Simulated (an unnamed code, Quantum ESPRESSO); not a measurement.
Consider Pm2O3, space group P-3m1.

Symmetry: P-3m1, No. 164, trigonal system. The conventional cell has a = 3.774 Å, b = 3.774 Å, c = 5.898 Å, α = 90.00°, β = 90.00°, γ = 120.00°. Pm has 7 O at 2.27 to 2.62 Å nearest. O has 4 Pm at 2.27 to 2.34 Å nearest. Nearest to O lie 6 Pm at 2.62 Å. Farther neighbours and most contacts between anions are not listed.

```cif
data_structure
_symmetry_space_group_name_H-M 'P 1'
_symmetry_Int_Tables_number 1
_cell_length_a 3.7742
_cell_length_b 3.7742
_cell_length_c 5.8982
_cell_angle_alpha 90.000
_cell_angle_beta 90.000
_cell_angle_gamma 120.000
_cell_volume 72.76
loop_
_atom_site_label
_atom_site_type_symbol
_atom_site_fract_x
_atom_site_fract_y
_atom_site_fract_z
_atom_site_occupancy
Pm1 Pm 0.66667 0.33333 0.25218 1
Pm2 Pm 0.33333 0.66667 0.74782 1
O3 O 0.33333 0.66667 0.14517 1
O4 O 0.00000 0.00000 0.50000 1
O5 O 0.66667 0.33333 0.85483 1
```

Computed with Quantum ESPRESSO 7.5: DFT PBEsol, scalar-relativistic, plane waves, PseudoDojo norm-conserving, 4f in core pseudopotentials. Settings: cutoff 72 Ry, 6×6×4 k-mesh, fixed occupations, response threshold 1.00e-18, field response on, q point (0, 0, 0). The files freeze the 4f shell of Pm into the core, so its moment is left out.

Question: What does the calculation give for the Born charge (rows field, columns displacement), before the sum rule?

Neutrality makes the Born charges add up to zero. The most electronegative element, O, alone carries negative charge. Symmetry leaves 3 kinds of site among the 5 atoms, and equivalent atoms share their principal values. Mean Born charge (rows field, columns displacement), before the sum rule: Pm1 3.94, O3 -2.64, O4 -2.60 e.

Born charge (rows field, columns displacement), before the sum rule (e), principal values of the symmetric part by kind of site:

| atom | atoms with these values | low | middle | high | mean |
| --- | --- | --- | --- | --- | --- |
| Pm1 | 2 | 3.70 | 4.05 | 4.05 | 3.94 |
| O3 | 2 | -2.72 | -2.72 | -2.47 | -2.64 |
| O4 | 1 | -2.66 | -2.66 | -2.47 | -2.60 |

In full for O3:

```
-2.72  0.00  0.00
 0.00 -2.72  0.00
 0.00  0.00 -2.47
```

Measured cost of this study's runs, whether or not they are used above (PBEsol, Pm2O3, 5 atoms, k-mesh 6×6×4, cutoff 72 Ry), all on 8 MPI ranks of Arm Neoverse V2, shared host:

| program | run | wall time |
| --- | --- | --- |
| Quantum ESPRESSO's pw.x | SCF | 10 s |
| Quantum ESPRESSO's ph.x | phonons by linear response | 5.7 min |

Each time is that of one step. Some steps read the files of earlier runs, which need not all be listed here.

[Host names and launcher messages were left out of these logs when they were recorded.]

[Logs are printed without paths, hosts, clocks, repeated set-up lines and the standing remarks that a program may print on its own settings, such as how far it seeks lower states.]

[Hosts, paths, dates, database ids (printed as entryN), source tags and the programs' standing remarks are cut or masked in the printed files.]
